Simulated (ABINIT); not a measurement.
# Excitons of FeAs2 (Lollingite) on ever denser meshes, part 2 of 3

Aim: the absorption spectrum of FeAs2 (Lollingite) with electron-hole interaction, and what each part of the kernel does.

ABINIT 10.8.3; LDA and many-body steps on it, plane waves. Known limits of the many-body steps: not at the basis limit; mesh may overstate the screening; no spin polarisation; d states lean on the start; no spin-orbit coupling; coarse k mesh; bindings not settled in the k mesh.

So far. Step 5 (Excitons): The lowest state lies at 0.586 eV, 0.149 eV under the direct gap. Step 6 (Triplet (no exchange term)): The lowest triplet lies at 0.575 eV; without spin-orbit coupling triplets are dark, so no spectrum is read.

## 7. Beyond Tamm-Dancoff

Level of this step: Bethe-Salpeter equation on LDA with a scissors shift, plane waves, norm-conserving pseudopotentials (ABINIT).

run.abi reads:

```
acell 3*1.0 Angstrom
rprim 
  5.301200000000 0.000000000000 0.000000000000
  0.000000000000 5.985800000000 0.000000000000
  0.000000000000 0.000000000000 2.882200000000
ntypat 2
znucl 26 33
natom 6
typat 1 1 2 2 2 2
xred 
  0.000000000000 0.000000000000 -0.000000000000
  0.500000000000 0.500000000000 0.500000000000
  0.176300000000 0.362400000000 -0.000000000000
  0.823700000000 0.637600000000 -0.000000000000
  0.676300000000 0.137600000000 0.500000000000
  0.323700000000 0.862400000000 0.500000000000
pp_dirpath "pseudos"
pseudos "Fe.upf, As.upf"
ecut 65
ngkpt 2 2 4
nshiftk 1
shiftk 0 0 0
kptopt 1
chksymbreak 0
istwfk *1
occopt 1
irdwfk 1
optdriver 99
bs_calctype 1
mbpt_sciss 0.156 eV
bs_loband 51
nband 68
bs_exchange_term 1
bs_coulomb_term 11
bs_coupling 1
bs_algorithm 1
bs_freq_mesh 0 5 0.05 eV
zcut 0.15 eV
ecuteps 3.6
ecutwfn 32.5
inclvkb 2
irdscr 1
indata_prefix "in"
outdata_prefix "out"
tmpdata_prefix "tmp"
```

Command:

```sh
$ OMP_NUM_THREADS=1 mpirun -n 8 abinit run.abi > log
```

Numbers of over 12 decimals in the logs are rounded to 6 here.

Log:

```text
.Version 10.8.3 of ABINIT. v10.8.2 released Aug 2026.

 Symmetries : space group Pn n m (# 58); Bravais oP (primitive ortho.)
[... echo of the input left out ...]
== DATASET  1 ==================================================================
-   mpi_nproc: 8, omp_nthreads: 1 (-1 if OMP is not activated)

--- !DatasetInfo
iteration_state: {dtset: 1, }
dimensions: {natom: 6, nkpt: 12, mband: 68, nsppol: 1, nspinor: 1, nspden: 1, mpw: 5504, }
cutoff_energies: {ecut:  32.5, pawecutdg:  -1.0, }
electrons: {nelect:   1.24000000E+02, charge:   0.00000000E+00, occopt:   1.00000000E+00, tsmear:   1.00000000E-02, }

 Exciton: Calculation of dielectric properties by solving the Bethe-Salpeter equation
 in frequency domain and reciprocal space on a transitions basis set.
 Based on a program developed by L. Reining, V. Olevano, F. Sottile,
 S. Albrecht, and G. Onida. Incorporated in ABINIT by M. Giantomassi.

.Using double precision arithmetic ; gwpc =  8

[... cell and pseudopotentials left out ...]
--------------------------------------------------------------------------------

 ==== K-mesh for the wavefunctions ====
 Number of points in the irreducible wedge :    12
[... list of points left out ...]
 Together with  8 symmetry operations and time-reversal symmetry
 yields    16 points in the full Brillouin Zone.

 ==== Q-mesh for the screening function ====
 Number of points in the irreducible wedge :    12
[... list of points left out ...]
 Together with  8 symmetry operations and time-reversal symmetry
 yields    16 points in the full Brillouin Zone.

 vcoul_init : cutoff-mode = AUXILIARY_FUNCTION
 q-points for optical limit:   1
     1)      0.000010    0.000020    0.000030
 setmesh: FFT mesh size selected  =    36x   40x   20
[...]
q = (  0.000000  1.800285  0.000000) [r.l.u.]
 q = (  0.000000  0.000000  0.866848) [r.l.u.]
 q = (  1.594385  0.000000  0.000000) [r.l.u.]
 q = (  0.000000  1.800285  0.000000) [r.l.u.]
 q = (  0.000000  0.000000  0.866848) [r.l.u.]
 Number of electrons calculated from density =  123.9219; Expected =  124.0000
 average of density, n =  0.200785
 r_s =    1.0594
 omega_plasma =   43.2236 [eV]

. Writing resonant excitonic Hamiltonian on file out_BSR; file size=   0.01 [Gb].
. Writing coupling excitonic Hamiltonian on file out_BSC; file size=   0.01 [Gb].
. Direct diagonalization of the full excitonic Hamiltonian, Matrix size= 2304
. Using LAPACK sequential version to solve FHv = ev with H positive definite.
 First excitonic eigenvalue:    0.58 [eV].
 Last  excitonic eigenvalue:   13.28 [eV].

 GW  direct gap       0.73  0.00 [eV]
 EXC direct gap       0.58  0.00 [eV]
 EXC binding energy   0.15  0.00 [eV]

 Excitonic eigenvalues up to the GW energy gap [eV]
*** (  0.58  0.00)
*** (  0.59  0.00)
*** (  0.61  0.00)
*** (  0.61  0.00)
*** (  0.69  0.00)
*** (  0.71  0.00)

 Macroscopic dielectric function:
 omega [eV] <KS_RPA_nlf>  <GW_RPA_nlf>  <BSE>
   0.0000  36.4499   0.0000  33.2471   0.0000  36.0658  -0.0000
   0.0500  36.4984   0.3375  33.2795   0.2122  36.1124   0.3196
   0.1000  36.6452   0.6890  33.3772   0.4300  36.2532   0.6514
[...]
0.4000  39.8013   4.4866  35.5516   2.3251  39.3530   4.0803
   0.4500  40.5634   5.9058  36.2423   2.8944  40.2093   5.3330

 Writing KS-RPA macroscopic dielectric function without local fields to file: out_RPA_NLF_MDF
 Writing GW-RPA macroscopic dielectric function without local fields to file: out_GW_NLF_MDF
 Writing EXC Macroscopic dielectric function to file: out_EXC_MDF

== END DATASET(S) ==============================================================
================================================================================

 -outvars: echo values of variables after computation  --------
           etotal      0.0000000000E+00
            nband          68
             nkpt          12
          spgroup          58
 [... the other variables as echoed above ...]

 Calculation completed.
```

Elapsed: 2 min, on 8 MPI ranks of Arm Neoverse V1, shared host; peak memory 2.3 GiB.

This step gave:

```
direct gap of the transition levels              : 0.7340 eV
transitions in the window                        : 1152
lowest state                                     : 0.58 eV
binding of the lowest state below the direct gap : 0.1540 eV
Coulomb term of one mesh cell                    : 0.1337 eV
```

The binding is 1.2 times the screened Coulomb term of one mesh cell (0.13 eV), so it is not shown settled.

The lowest state lies at 0.580 eV, 0.154 eV under the direct gap.

The ε₂ has structure finer than the step of the table below, so its rows give means over 0.2 eV, whole bins alone (the curve runs from 0 to 5 eV). Peaks (eV: height): BSE 0.95: 26.8, 1.30: 27.8, 2.80: 37.0; no electron-hole interaction 1.05: 26.8, 1.40: 27.3, 2.95: 36.0, 3.55: 29.2; Kohn-Sham, no shift 0.90: 26.7, 1.25: 27.2, 2.80: 35.9, 3.40: 29.2.

Mean over the three Cartesian directions of q; broadening 0.15 eV; transition window only. Limits: finite bands, cutoff and mesh; no spin polarisation; d states lean on the start; no spin-orbit coupling; coarse k mesh; exciton not shown settled in the k mesh. ε₂ against photon energy; means over each step:

```csv
photon energy (eV),BSE,no electron-hole interaction,"Kohn-Sham, no shift"
0.2,1.46,0.929,1.56
0.4,4.32,2.41,4.75
0.6,10.7,6.24,10.9
0.8,19.8,12.6,20.9
1.0,24.1,23.4,22.9
1.2,24.5,22.1,24.8
1.4,22.8,25.3,20.2
1.6,17.3,18.6,17.0
1.8,23.8,18.2,23.9
2.0,24.6,24.6,24.5
2.2,27.1,25.1,27.5
2.4,29.4,28.1,28.5
2.6,30.0,28.1,29.0
2.8,35.5,30.5,34.7
3.0,31.1,34.5,31.3
3.2,25.6,30.1,25.7
3.4,27.3,25.9,28.5
3.6,25.5,28.5,25.7
3.8,22.5,24.8,23.8
4.0,21.0,23.8,22.6
4.2,16.4,21.9,17.8
4.4,12.6,16.6,13.7
4.6,11.5,13.3,12.7
4.8,10.6,12.6,11.8
```

## 8. Model screening

Changes to run.abi since step 7:

```diff
@@ -30,9 +30,9 @@
 mbpt_sciss 0.156 eV
-bs_loband 51
-nband 68
+bs_loband 49
+nband 70
 bs_exchange_term 1
-bs_coulomb_term 11
-bs_coupling 1
-bs_algorithm 1
-bs_freq_mesh 0 5 0.05 eV
+bs_coulomb_term 21
+bs_coupling 0
+bs_algorithm 2
+bs_freq_mesh 0 7 0.05 eV
 zcut 0.15 eV
@@ -41,3 +41,6 @@
 inclvkb 2
-irdscr 1
+mdf_epsinf 26.95
+irdden 1
+bs_haydock_niter 300
+bs_haydock_tol -0.02 0
 indata_prefix "in"
```

Log:

```text
.Version 10.8.3 of ABINIT. v10.8.2 released Aug 2026.

 Symmetries : space group Pn n m (# 58); Bravais oP (primitive ortho.)
[... echo of the input left out ...]
== DATASET  1 ==================================================================
-   mpi_nproc: 8, omp_nthreads: 1 (-1 if OMP is not activated)

--- !DatasetInfo
iteration_state: {dtset: 1, }
dimensions: {natom: 6, nkpt: 12, mband: 70, nsppol: 1, nspinor: 1, nspden: 1, mpw: 5504, }
cutoff_energies: {ecut:  32.5, pawecutdg:  -1.0, }
[...]
0.0500  37.8487   0.3383  34.5901   0.2129  38.2603   0.3254
   0.1000  37.9959   0.6906  34.6882   0.4314  38.4039   0.6631
[...]
0.4000  41.1601   4.4931  36.8699   2.3310  41.5654   4.1431
   0.4500  41.9244   5.9131  37.5627   2.9011  42.4445   5.4142

== END DATASET(S) ==============================================================
================================================================================

 -outvars: echo values of variables after computation  --------
           etotal      0.0000000000E+00
            nband          70
             nkpt          12
          spgroup          58
 [... the other variables as echoed above ...]

 Calculation completed.
```

The job ended after 82 s (8 MPI ranks; peak memory 2.2 GiB).

Numbers from this step:

| Item | Value |
| --- | --- |
| direct gap of the transition levels | 0.7340 eV |
| transitions in the window | 1792 |
| Coulomb term of one mesh cell | 0.1337 eV |

The ε₂ has structure finer than the step of the table below, so its rows give means over 0.25 eV, whole bins alone (the curve runs from 0 to 6.95 eV). Peaks (eV: height): BSE 0.950: 27.2, 1.300: 29, 2.800: 38.8; no electron-hole interaction 1.050: 26.8, 1.400: 27.3, 2.950: 36.1, 3.550: 29.7; Kohn-Sham, no shift 0.900: 26.7, 1.250: 27.2, 2.800: 36.1, 3.400: 29.7.

Mean over the three Cartesian directions of q; broadening 0.15 eV; transition window only. Limits: finite bands, cutoff and mesh; no spin polarisation; d states lean on the start; no spin-orbit coupling; coarse k mesh; exciton not shown settled in the k mesh. The ε₂ by photon energy; means over each step:

```csv
photon energy (eV),BSE,no electron-hole interaction,"Kohn-Sham, no shift"
0.25,2.04,1.24,2.17
0.50,7.46,3.96,7.77
0.75,16.9,11.0,17.9
1.00,24.6,22.7,23.1
1.25,26.3,22.8,24.5
1.50,19.7,22.6,17.4
1.75,22.3,17.5,22.2
2.00,25.9,24.2,24.8
2.25,29.4,26.0,28.2
2.50,30.3,28.6,28.1
2.75,35.9,29.3,33.7
3.00,32.7,34.3,31.3
3.25,26.8,28.6,26.6
3.50,28.5,28.0,28.3
3.75,25.1,26.9,26.3
4.00,24.0,26.7,25.0
4.25,17.0,22.5,18.2
4.50,14.7,16.8,15.9
4.75,14.4,15.7,15.5
5.00,12.8,15.0,13.5
5.25,11.4,12.9,12.3
5.50,9.14,11.8,9.99
5.75,7.56,9.11,8.94
6.00,7.85,9.17,8.93
6.25,5.40,8.00,5.80
6.50,4.04,4.92,4.79
6.75,3.32,4.76,3.86
```

## 9. Empty states on the mesh, 4×4×6 mesh, 82 bands

This step: DFT, LDA, plane waves, norm-conserving pseudopotentials.

Changes to run.abi since step 8:

```diff
@@ -19,28 +19,15 @@
 ecut 65
-ngkpt 2 2 4
+ngkpt 4 4 6
 nshiftk 1
-shiftk 0 0 0
-kptopt 1
+shiftk 0.11 0.21 0.31
+kptopt 3
 chksymbreak 0
+iscf -2
+irdden 1
 istwfk *1
-occopt 1
-irdwfk 1
-optdriver 99
-bs_calctype 1
-mbpt_sciss 0.156 eV
-bs_loband 49
-nband 70
-bs_exchange_term 1
-bs_coulomb_term 21
-bs_coupling 0
-bs_algorithm 2
-bs_freq_mesh 0 7 0.05 eV
-zcut 0.15 eV
-ecuteps 3.6
-ecutwfn 32.5
-inclvkb 2
-mdf_epsinf 26.95
-irdden 1
-bs_haydock_niter 300
-bs_haydock_tol -0.02 0
+nband 82
+nbdbuf 6
+tolwfr 1e-09
+nstep 60
+prtvol 0
 indata_prefix "in"
```

Log:

```text
.Version 10.8.3 of ABINIT. v10.8.2 released Aug 2026.

 Symmetries : space group Pn n m (# 58); Bravais oP (primitive ortho.)
[... echo of the input left out ...]
== DATASET  1 ==================================================================
-   mpi_nproc: 8, omp_nthreads: 1 (-1 if OMP is not activated)

--- !DatasetInfo
iteration_state: {dtset: 1, }
dimensions: {natom: 6, nkpt: 96, mband: 82, nsppol: 1, nspinor: 1, nspden: 1, mpw: 15489, }
cutoff_energies: {ecut:  65.0, pawecutdg:  -1.0, }
[...]
0.50874    0.51569    0.53462    0.54317    0.58061    0.58963    0.60674    0.68761
   0.69299    0.77267    0.78368    0.79365    0.80041    0.81580    0.82171    0.83808
   0.85024    0.86846
 prteigrs : prtvol=0 or 1, do not print more k-points.

== END DATASET(S) ==============================================================
================================================================================

 -outvars: echo values of variables after computation  --------
            nband          82
             nkpt          96
          spgroup          58
 [... the other variables as echoed above ...]

 Calculation completed.
```

Run time: 7.9 min. Hardware: 8 MPI ranks; peak memory 2.6 GiB.

Numbers from this step:

```
gap                                                           : 0.2332 eV
k of the valence top                                          : 0.0275, -0.4475, 0.2183
k of the conduction bottom                                    : 0.0275, 0.0525, -0.2817
least direct gap                                              : 0.4098 eV
k points computed                                             : 96
lowest point of the top converged band, above the valence top : 8.206 eV
```

On this mesh the gap is 0.233 eV.

## 10. Denser, shifted k mesh (4×4×6)

This step: Bethe-Salpeter equation on LDA with a scissors shift, plane waves, norm-conserving pseudopotentials.

Changes to run.abi since step 9:

```diff
@@ -24,10 +24,23 @@
 chksymbreak 0
-iscf -2
+istwfk *1
+occopt 1
+irdwfk 1
+optdriver 99
+bs_calctype 1
+mbpt_sciss 0.156 eV
+bs_loband 55
+nband 71
+bs_exchange_term 1
+bs_coulomb_term 21
+bs_coupling 0
+bs_algorithm 2
+bs_freq_mesh 0 7 0.05 eV
+zcut 0.15 eV
+ecuteps 3
+ecutwfn 32.5
+inclvkb 2
+mdf_epsinf 26.95
 irdden 1
-istwfk *1
-nband 82
-nbdbuf 6
-tolwfr 1e-09
-nstep 60
-prtvol 0
+bs_haydock_niter 300
+bs_haydock_tol -0.02 0
 indata_prefix "in"
```

Log:

```text
.Version 10.8.3 of ABINIT. v10.8.2 released Aug 2026.

 Symmetries : space group Pn n m (# 58); Bravais oP (primitive ortho.)
[... echo of the input left out ...]
== DATASET  1 ==================================================================
-   mpi_nproc: 8, omp_nthreads: 1 (-1 if OMP is not activated)

--- !DatasetInfo
iteration_state: {dtset: 1, }
dimensions: {natom: 6, nkpt: 96, mband: 71, nsppol: 1, nspinor: 1, nspden: 1, mpw: 5503, }
cutoff_energies: {ecut:  32.5, pawecutdg:  -1.0, }
[...]
0.0500  29.1402   0.2995  26.6534   0.1747  28.8341   0.2396
   0.1000  29.2592   0.6167  26.7313   0.3554  28.9399   0.4915
[...]
0.4000  31.1105   4.4766  28.4392   2.1483  31.0711   3.3560
   0.4500  31.2412   5.5918  28.9208   2.7724  31.4905   4.3922

== END DATASET(S) ==============================================================
================================================================================

 -outvars: echo values of variables after computation  --------
           etotal      0.0000000000E+00
            nband          71
             nkpt          96
          spgroup          58
 [... the other variables as echoed above ...]

 Calculation completed.
```

Elapsed: 14 min, on 8 MPI ranks; peak memory 14 GiB.

This step gave:

```
direct gap of the transition levels : 0.5661 eV
transitions in the window           : 6912
Coulomb term of one mesh cell       : 0.07356 eV
```

## 11. Empty states on the mesh, 4×4×8 mesh, 82 bands

This step: DFT, LDA, plane waves, norm-conserving pseudopotentials.

Changes to run.abi since step 10:

```diff
@@ -19,3 +19,3 @@
 ecut 65
-ngkpt 4 4 6
+ngkpt 4 4 8
 nshiftk 1
@@ -24,23 +24,10 @@
 chksymbreak 0
+iscf -2
+irdden 1
 istwfk *1
-occopt 1
-irdwfk 1
-optdriver 99
-bs_calctype 1
-mbpt_sciss 0.156 eV
-bs_loband 55
-nband 71
-bs_exchange_term 1
-bs_coulomb_term 21
-bs_coupling 0
-bs_algorithm 2
-bs_freq_mesh 0 7 0.05 eV
-zcut 0.15 eV
-ecuteps 3
-ecutwfn 32.5
-inclvkb 2
-mdf_epsinf 26.95
-irdden 1
-bs_haydock_niter 300
-bs_haydock_tol -0.02 0
+nband 82
+nbdbuf 6
+tolwfr 1e-09
+nstep 60
+prtvol 0
 indata_prefix "in"
```

Log:

```text
.Version 10.8.3 of ABINIT. v10.8.2 released Aug 2026.

 Symmetries : space group Pn n m (# 58); Bravais oP (primitive ortho.)
[... echo of the input left out ...]
== DATASET  1 ==================================================================
-   mpi_nproc: 8, omp_nthreads: 1 (-1 if OMP is not activated)

--- !DatasetInfo
iteration_state: {dtset: 1, }
dimensions: {natom: 6, nkpt: 128, mband: 82, nsppol: 1, nspinor: 1, nspden: 1, mpw: 15494, }
cutoff_energies: {ecut:  65.0, pawecutdg:  -1.0, }
[...]
0.50891    0.52188    0.53385    0.54232    0.58641    0.59641    0.60564    0.68531
   0.68871    0.77057    0.77685    0.79227    0.79861    0.81464    0.82429    0.83791
   0.84894    0.86899
 prteigrs : prtvol=0 or 1, do not print more k-points.

== END DATASET(S) ==============================================================
================================================================================

 -outvars: echo values of variables after computation  --------
            nband          82
             nkpt         128
          spgroup          58
 [... the other variables as echoed above ...]

 Calculation completed.
```

Elapsed: 10 min, on 8 MPI ranks; peak memory 3.2 GiB; 84 min of CPU time.

Numbers from this step:

| Property | Result |
| --- | --- |
| gap | 0.2280 eV |
| k of the valence top | 0.0275, -0.4475, 0.1638 |
| k of the conduction bottom | 0.0275, 0.0525, 0.2888 |
| least direct gap | 0.4084 eV |
| k points computed | 128 |
| lowest point of the top converged band, above the valence top | 8.137 eV |

On this mesh the gap is 0.228 eV.

## 12. Denser, shifted k mesh (4×4×8)

This step: Bethe-Salpeter equation on LDA with a scissors shift, plane waves, norm-conserving pseudopotentials.

Changes to run.abi since step 11:

```diff
@@ -24,10 +24,23 @@
 chksymbreak 0
-iscf -2
+istwfk *1
+occopt 1
+irdwfk 1
+optdriver 99
+bs_calctype 1
+mbpt_sciss 0.156 eV
+bs_loband 56
+nband 69
+bs_exchange_term 1
+bs_coulomb_term 21
+bs_coupling 0
+bs_algorithm 2
+bs_freq_mesh 0 7 0.05 eV
+zcut 0.15 eV
+ecuteps 3
+ecutwfn 32.5
+inclvkb 2
+mdf_epsinf 26.95
 irdden 1
-istwfk *1
-nband 82
-nbdbuf 6
-tolwfr 1e-09
-nstep 60
-prtvol 0
+bs_haydock_niter 300
+bs_haydock_tol -0.02 0
 indata_prefix "in"
```

Log:

```text
.Version 10.8.3 of ABINIT. v10.8.2 released Aug 2026.

 Symmetries : space group Pn n m (# 58); Bravais oP (primitive ortho.)
[... echo of the input left out ...]
== DATASET  1 ==================================================================
-   mpi_nproc: 8, omp_nthreads: 1 (-1 if OMP is not activated)

--- !DatasetInfo
iteration_state: {dtset: 1, }
dimensions: {natom: 6, nkpt: 128, mband: 69, nsppol: 1, nspinor: 1, nspden: 1, mpw: 5503, }
cutoff_energies: {ecut:  32.5, pawecutdg:  -1.0, }
[...]
0.0500  27.3133   0.2938  24.8921   0.1719  26.8518   0.2365
   0.1000  27.4309   0.6046  24.9689   0.3498  26.9538   0.4838
[...]
0.4000  29.3294   4.3814  26.6587   2.1004  29.0701   3.2583
   0.4500  29.4866   5.5032  27.1429   2.7056  29.5132   4.2734

== END DATASET(S) ==============================================================
================================================================================

 -outvars: echo values of variables after computation  --------
           etotal      0.0000000000E+00
            nband          69
             nkpt         128
          spgroup          58
 [... the other variables as echoed above ...]

 Calculation completed.
```

Elapsed: 12 min, on 8 MPI ranks; peak memory 18 GiB; 1.6 h of CPU time.

Numbers from this step:

| Property | Result |
| --- | --- |
| direct gap of the transition levels | 0.5648 eV |
| transitions in the window | 6272 |
| Coulomb term of one mesh cell | 0.06684 eV |

Mean over the three Cartesian directions of q; broadening 0.15 eV; transition window only. Limits: finite bands, cutoff and mesh; no spin polarisation; d states lean on the start; no spin-orbit coupling; exciton not shown settled in the k mesh. ε₂ against photon energy; read off at these points:

```csv
photon energy (eV),BSE,no electron-hole interaction,"Kohn-Sham, no shift"
0.000,0,0,0
0.250,1.43,0.994,1.87
0.500,5.48,3.50,6.75
0.750,12.1,9.69,12.0
1.000,12.4,12.1,11.6
1.250,12.4,11.5,12.9
1.500,17.1,14.6,16.3
1.750,17.2,16.3,16.7
2.000,20.1,17.9,19.1
2.250,22.8,19.6,22.6
2.500,25.9,23.8,24.7
2.750,27.0,25.2,26.0
2.900,28.0,26.0,27.1
2.950,28.1,26.5,27.0
3.000,27.8,26.9,26.5
3.050,27.3,27.1,25.9
3.250,24.0,25.2,23.6
3.500,21.2,23.0,21.4
3.750,18.0,20.2,18.6
4.000,14.7,17.3,15.4
4.250,12.5,14.6,13.6
4.500,10.3,12.5,10.9
4.750,8.54,10.3,9.32
5.000,6.82,8.55,7.44
5.250,5.36,6.91,5.90
5.500,4.01,5.30,4.39
5.750,2.96,3.96,3.07
6.000,2.12,2.69,2.27
6.250,1.58,2.06,1.70
6.500,1.14,1.47,1.17
6.750,0.887,1.06,0.837
```

(Part 2 of 3 ends here.)

[Paths, hosts, dates, memory and timing lines, banners, echoed tables and standing remarks are left out of the program output.]

[Logs are printed without paths, hosts, clocks, repeated set-up lines and the standing remarks that a program may print on its own settings, such as how far it seeks lower states.]

[Runs of the session that timed out or met a known fault of the program may be left out.]

[Hosts, paths, dates, database ids (printed as entryN), source tags and the programs' standing remarks are cut or masked in the printed files.]

[G0W0 gaps are taken among the corrected bands and points alone; a level outside them can change the order at an edge.]

[Where the unnamed code stands beside ABINIT at settings called matched, ABINIT's density can come from a denser mesh and the files from another edition; pairs whose starting gaps differed by over 0.03 eV were left out, so agreement reads better than it is.]
